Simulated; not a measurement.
System: RbBr, space group Fm-3m.

The structure is cubic, space group Fm-3m (No. 225). Conventional cell: a = 6.854 Å, b = 6.854 Å, c = 6.854 Å, α = 90.00°, β = 90.00°, γ = 90.00°. Rb has 6 Br at 3.43 Å nearest. Br has 6 Rb at 3.43 Å nearest. Farther neighbours and most contacts between anions are not listed.

```yaml
crystal:
  lattice:
    - [0.00000, 3.42700, 3.42700]
    - [3.42700, 0.00000, 3.42700]
    - [3.42700, 3.42700, 0.00000]
  atoms:
    - { symbol: Rb, position: [0.00000, 0.00000, 0.00000] }
    - { symbol: Br, position: [0.50000, 0.50000, 0.50000] }
```

Computed with an electronic-structure code: DFT, PBE, plane waves, norm-conserving files, scalar-relativistic, independent-particle optical response without local fields. Settings: response mesh 10×10×10, line width 0.15 eV, cutoff 630 eV, fixed occupations. Excitons and phonon-assisted transitions are missing, and so are local fields; PBE gaps are as a rule too small, which pulls the onset down and ε∞ up.

The database entry behind the starting cell differs from later determinations by our own check (about 0.5 % short), so it need not match the best structure at ambient conditions.

Predict the Im ε against photon energy.

Light drives vertical transitions, so the absorption sets in only above the least direct gap, 4.36 eV, apart from the broadening. The most distinct maxima of the Im ε, any direction lie at 7.20, 9.20, 14.45, 17.60 and 19.55 eV, the highest at 7.2 eV. It passes 3 % of its top at 4.4 eV.

The Im ε, any direction has structure finer than the step of the table below, so its rows give means over 0.5 eV, whole bins alone (the curve runs from 0 to 22 eV). Peaks (eV: height): 7.20: 4.81, 9.20: 4.76, 14.45: 2.61, 17.60: 2.71, 19.55: 2.30.

The Im ε, any direction by photon energy; means over each step:

```
photon energy (eV)  Im ε, any direction
               3.5                    0
               4.0              0.00250
               4.5                0.258
               5.0                0.612
               5.5                0.863
               6.0                 1.79
               6.5                 2.78
               7.0                 4.09
               7.5                 3.04
               8.0                 1.75
               8.5                 2.27
               9.0                 4.25
               9.5                 3.92
              10.0                 2.59
              10.5                 1.39
              11.0                0.811
              11.5                0.899
              12.0                0.896
              12.5                0.970
              13.0                0.612
              13.5                0.440
              14.0                 1.40
              14.5                 2.44
              15.0                 1.93
              15.5                 1.85
              16.0                 1.26
              16.5                0.768
              17.0                 1.53
              17.5                 2.48
              18.0                 2.11
              18.5                 1.31
              19.0                 1.05
              19.5                 1.85
              20.0                0.970
              20.5                0.809
              21.0                0.768
              21.5                0.358
```

The run (SCF and optical response, PBE, RbBr, 2 atoms, k-mesh 6×6×6, cutoff 630 eV, dense mesh 10×10×10) took 8.9 s on 4 threads of AMD EPYC 7R43 (Zen 3), shared host.

[Logs are printed without paths, hosts, clocks, repeated set-up lines and the standing remarks that a program may print on its own settings, such as how far it seeks lower states.]

[Hosts, paths, dates, database ids (printed as entryN), source tags and the programs' standing remarks are cut or masked in the printed files.]
